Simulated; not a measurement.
## EuCo2P2: which magnetic order is lowest

Wanted: the moments of EuCo2P2 and the energy of each order that was tried.

Program: an electronic-structure code. Level of theory: PBEsol with U = 6 eV on Eu f; plane-wave spin-polarised DFT, collinear, default PAW files, self-consistent single point. Results are calculated unless marked as measured.

Experimental background.

“EuCo2P2: A Model Molecular-Field Helical Heisenberg Antiferromagnet” (2015, arxiv:1512.02958) quotes from earlier work for EuCo2P2, tetragonal ThCr2Si2-type (single crystal, earlier work, 15 K): moment (ordered moment per Eu) 6.9 ± 0.1 μB [literature neutron value at 15 K, from another sample].

This is a report of a sequence of runs, with most program output left out.

In doubt: warnings of the run leave room for a lower electronic state (step 5), so energies may not be the lowest and differences between runs may mislead; couplings from runs with rigid moments are approximate, which bears on exchange couplings and what follows from them.

## Step 1: Starting point

The structure is tetragonal, space group I4/mmm (No. 139). Conventional cell: a = 3.782 Å, b = 3.782 Å, c = 10.870 Å, α = 90.00°, β = 90.00°, γ = 90.00°. Eu has 8 P at 3.12 Å and 8 Co at 3.31 Å nearest. Nearest to Co lie 4 P at 2.19 Å and 4 Co at 2.67 Å and 4 Eu at 3.31 Å. Nearest to P lie 4 Co at 2.19 Å and 4 Eu at 3.12 Å. Farther neighbours are not listed.

Coordinates:

```cif
data_structure
_symmetry_space_group_name_H-M 'P 1'
_symmetry_Int_Tables_number 1
_cell_length_a 6.0571
_cell_length_b 6.0571
_cell_length_c 6.0571
_cell_angle_alpha 143.622
_cell_angle_beta 143.622
_cell_angle_gamma 52.393
_cell_volume 77.72
loop_
_atom_site_label
_atom_site_type_symbol
_atom_site_fract_x
_atom_site_fract_y
_atom_site_fract_z
_atom_site_occupancy
Eu1 Eu 0.00000 0.00000 0.00000 1
Co2 Co 0.75000 0.25000 0.50000 1
Co3 Co 0.25000 0.75000 0.50000 1
P4 P 0.64790 0.64790 0.00000 1
P5 P 0.35210 0.35210 0.00000 1
```

## Step 2: Order 1, typed as ferro +++

A self-consistent run from these starting moments shows which magnetic state they lead to.

All moments start parallel, the simplest order.

input.yaml reads:

```yaml
crystal:
  lattice:
    - [-1.8907567861, 1.8907567861, 5.4349555715]
    - [1.8907567861, -1.8907567861, 5.4349555715]
    - [1.8907567861, 1.8907567861, -5.4349555715]
  atoms:
    - { symbol: Eu, position: [0.0, 0.0, 0.0], spin: 7.0 }
    - { symbol: Co, position: [0.75, 0.25, 0.5], spin: 2.0 }
    - { symbol: Co, position: [0.25, 0.75, 0.5], spin: 2.0 }
    - { symbol: P, position: [0.64789882, 0.64789882, 0.0] }
    - { symbol: P, position: [0.35210118, 0.35210118, 0.0] }
magnetization:
  spin_polarized: true
kpoints:
  mp_grid: { grid: [14, 14, 14] }
hamiltonian:
  xc: pbesol
  hubbard:
    sites: [{ species: Eu, l: f, u_eff: 6.0 }]
    projectors: ortho-atomic
scf:
  occupations: { method: fermi_dirac, width: 0.1 }
  lower_state_search: "off"
checkpoint:
  write: ground.run
  compress: false
  write_wavefunctions: false
  write_every: 100000
```

Launch:

```console
$ dft run input.yaml --threads 4 --pin off --max-ram 8192MiB --backend cpu --events-out ev --progress --plain --runs-dir out
```

Wall time 48 s (4 threads of Arm Neoverse V1, shared host); peak memory 1.5 GiB.

Site moment by atom:

```csv
atom,site moment (μB)
Eu1,6.89
Co2,0.40
Co3,0.40
P4,-0.01
P5,-0.01
```

The run ends ferromagnetic, with moments up to 6.89 μB.

## Step 3: Order 2, typed as ferri ++−

Now an order with opposed moments, at the same cutoff and smearing.

Changes to input.yaml since step 2:

```diff
@@ -8,3 +8,3 @@
     - { symbol: Co, position: [0.75, 0.25, 0.5], spin: 2.0 }
-    - { symbol: Co, position: [0.25, 0.75, 0.5], spin: 2.0 }
+    - { symbol: Co, position: [0.25, 0.75, 0.5], spin: -2.0 }
     - { symbol: P, position: [0.64789882, 0.64789882, 0.0] }
```

It took 2 min on 4 threads; peak memory 1.5 GiB.

Site moment by atom:

```csv
atom,site moment (μB)
Eu1,6.89
Co2,0.40
Co3,0.40
P4,-0.01
P5,-0.01
```

The run ends ferromagnetic, with moments up to 6.89 μB; some typed moments turned over.

## Step 4: Run 3 (antiferro q=(0,1/2,0) +−−++−)

Wavevectors q are in fractions of the reciprocal vectors of the first cell as typed.

The cell is doubled to 10 atoms to hold this order.

input.yaml, the sections that differ from step 3:

```yaml
crystal:
  lattice:
    - [-1.8907567861, 1.8907567861, 5.4349555715]
    - [3.7815135722, -3.7815135722, 10.869911143]
    - [1.8907567861, 1.8907567861, -5.4349555715]
  atoms:
    - { symbol: Eu, position: [0.0, 0.0, 0.0], spin: 7.0 }
    - { symbol: Eu, position: [0.0, 0.5, 0.0], spin: -7.0 }
    - { symbol: Co, position: [0.75, 0.125, 0.5], spin: -2.0 }
    - { symbol: Co, position: [0.75, 0.625, 0.5], spin: 2.0 }
    - { symbol: Co, position: [0.25, 0.375, 0.5], spin: 2.0 }
    - { symbol: Co, position: [0.25, 0.875, 0.5], spin: -2.0 }
    - { symbol: P, position: [0.64789882, 0.32394941, 0.0] }
    - { symbol: P, position: [0.64789882, 0.82394941, 0.0] }
    - { symbol: P, position: [0.35210118, 0.17605059, 0.0] }
    - { symbol: P, position: [0.35210118, 0.67605059, 0.0] }
kpoints:
  mp_grid: { grid: [14, 7, 14] }
# magnetization, hamiltonian, scf, checkpoint: as in step 3
```

Run time: 3.4 min. Hardware: 4 threads; peak memory 6.3 GiB.

Site moment by atom:

```csv
atom,site moment (μB)
Eu1,6.87
Eu2,-6.87
Co3,-0.01
Co4,0.01
Co5,0.01
Co6,-0.01
P7,0.00
P8,0.00
P9,0.00
P10,0.00
```

The run ends antiferromagnetic, with moments up to 6.87 μB; some typed moments fell under 0.15 μB, 5.00 meV an atom above the first run in free energy.

## Step 5: Order 4, typed as antiferro q=(1/2,1/2,1/2) +−+−−+

This order needs a doubled cell of 10 atoms.

This run holds the same structure in another cell (a 6.057 → 12.114 Å, b 12.114 → 10.870 Å, c 6.057 → 3.782 Å, α 143.6 → 90.0°, β 143.6 → 71.8°, γ 52.4 → 26.2°).

input.yaml, the sections that differ from step 4:

```yaml
crystal:
  lattice:
    - [-3.7815135722, 3.7815135722, 10.869911143]
    - [0.0, 0.0, 10.869911143]
    - [0.0, 3.7815135722, 0.0]
  atoms:
    - { symbol: Eu, position: [0.0, 0.0, 0.0], spin: 7.0 }
    - { symbol: Eu, position: [0.5, 0.0, 0.0], spin: -7.0 }
    - { symbol: Co, position: [0.0, 0.25, 0.5], spin: 2.0 }
    - { symbol: Co, position: [0.5, 0.25, 0.5], spin: -2.0 }
    - { symbol: Co, position: [0.5, 0.75, 0.5], spin: -2.0 }
    - { symbol: Co, position: [0.0, 0.75, 0.5], spin: 2.0 }
    - { symbol: P, position: [0.0, 0.64789882, 0.0] }
    - { symbol: P, position: [0.5, 0.64789882, 0.0] }
    - { symbol: P, position: [0.0, 0.35210118, 0.0] }
    - { symbol: P, position: [0.5, 0.35210118, 0.0] }
kpoints:
  mp_grid: { grid: [7, 14, 14] }
# magnetization, hamiltonian, scf, checkpoint: as in step 4
```

Run time: 6.9 min. Hardware: 4 threads; peak memory 5.1 GiB.

The run ends antiferromagnetic, with moments up to 6.88 μB; some typed moments fell under 0.15 μB, 2.95 meV an atom above the first run in free energy.

## Step 6: Run 5 (antiferro q=(0,1/2,0) +−+−+−)

This order needs a doubled cell of 10 atoms.

input.yaml, the sections that differ from step 5:

```yaml
crystal:
  lattice:
    - [-1.8907567861, 1.8907567861, 5.4349555715]
    - [3.7815135722, -3.7815135722, 10.869911143]
    - [1.8907567861, 1.8907567861, -5.4349555715]
  atoms:
    - { symbol: Eu, position: [0.0, 0.0, 0.0], spin: 7.0 }
    - { symbol: Eu, position: [0.0, 0.5, 0.0], spin: -7.0 }
    - { symbol: Co, position: [0.75, 0.125, 0.5], spin: 2.0 }
    - { symbol: Co, position: [0.75, 0.625, 0.5], spin: -2.0 }
    - { symbol: Co, position: [0.25, 0.375, 0.5], spin: 2.0 }
    - { symbol: Co, position: [0.25, 0.875, 0.5], spin: -2.0 }
    - { symbol: P, position: [0.64789882, 0.32394941, 0.0] }
    - { symbol: P, position: [0.64789882, 0.82394941, 0.0] }
    - { symbol: P, position: [0.35210118, 0.17605059, 0.0] }
    - { symbol: P, position: [0.35210118, 0.67605059, 0.0] }
kpoints:
  mp_grid: { grid: [14, 7, 14] }
# magnetization, hamiltonian, scf, checkpoint: as in step 5
```

Run time: 6 min. Hardware: 4 threads; peak memory 6.3 GiB; 24 min of CPU time.

The run ends antiferromagnetic, with moments up to 6.87 μB; some typed moments fell under 0.15 μB, 5.00 meV an atom above the first run in free energy.

## Step 7: The states side by side

Lowest of the starts tried; no proof of the ground state; «order kept» is no where a typed moment turned over or fell under 0.15 μB. Ranking, by row:

```csv
typed order,final state,order kept,energy over the lowest (meV an atom),energy (meV a magnetic atom),largest moment (μB),net moment (μB a cell),atoms
ferro +++,ferromagnetic,yes,0,0,6.889,7.893,5
ferri ++-,ferromagnetic,no,0,0,6.889,7.893,5
"antiferro q=(1/2,1/2,1/2) +-+--+",antiferromagnetic,no,2.954,4.924,6.878,0,10
"antiferro q=(0,1/2,0) +-+-+-",antiferromagnetic,no,5.003,8.338,6.868,0,10
"antiferro q=(0,1/2,0) +--++-",antiferromagnetic,no,5.003,8.338,6.868,0,10
```

## Step 8: What came out

| Property | Result |
| --- | --- |
| lowest state found | ferromagnetic (typed ferro +++) |
| largest site moment in that state | 6.89 μB |
| net moment a cell in that state | 7.89 μB |
| next state | antiferromagnetic, 4.92 meV a magnetic atom higher |

In words: Of the runs that finished, the ferromagnetic state from the start «ferro +++» lies lowest, with moments up to 6.89 μB, 4.9 meV a magnetic atom below the next, an antiferromagnetic state. 4 of 5 starts lost or turned typed moments, so their energies belong to the state reached, not the one typed. A coupling run on the lowest state with moments reads a negative rotation (-1.4 meV a cell at q = (0.36, 0.36, -0.36) of its cell, a point of a coarse mesh), so another order, collinear or not, may lie lower; for orders in the ranking the self-consistent energies outweigh this reading. These are free energies at a smearing of 0.1 eV.

Caveats: Only free energies at a smearing of 0.1 eV are compared; with states at the Fermi level the differences shift at zero width. Only the starts of this study were tried; further patterns, canted and longer-period orders are not in the ranking. Computed site moments are spin alone, inside a sphere; measured ones hold the orbital part as well. The cell is a computed entry of a database, at its computed volume; whether it is the phase that this substance takes at low temperature was not checked, so the results belong to this structure alone. The program's own search for lower states was off in the run that this rests on. The 4f shell is half filled, so it carries no orbital moment to first order.

Calculation against experiment:

```
        quantity  measured  PBEsol with U = 6 eV on Eu f
moment (Eu) (μB)       6.9                 6.89 (-0.2 %)
```

Measured values from arxiv:1512.02958 (2015).

**Verdict.** The moment is off by -0.2 %. No cell relaxation is part of this session.

[Logs and program files are shortened in this print: banners, set-up blocks, solver, clock and traceback lines can be left out without a mark of their own.]

[Logs are printed without paths, hosts, clocks, repeated set-up lines and the standing remarks that a program may print on its own settings, such as how far it seeks lower states.]

[Hosts, paths, dates, database ids (printed as entryN), source tags and the programs' standing remarks are cut or masked in the printed files.]

[Where a cell is said to come from a database of computed structures, the database is the Materials Project.]
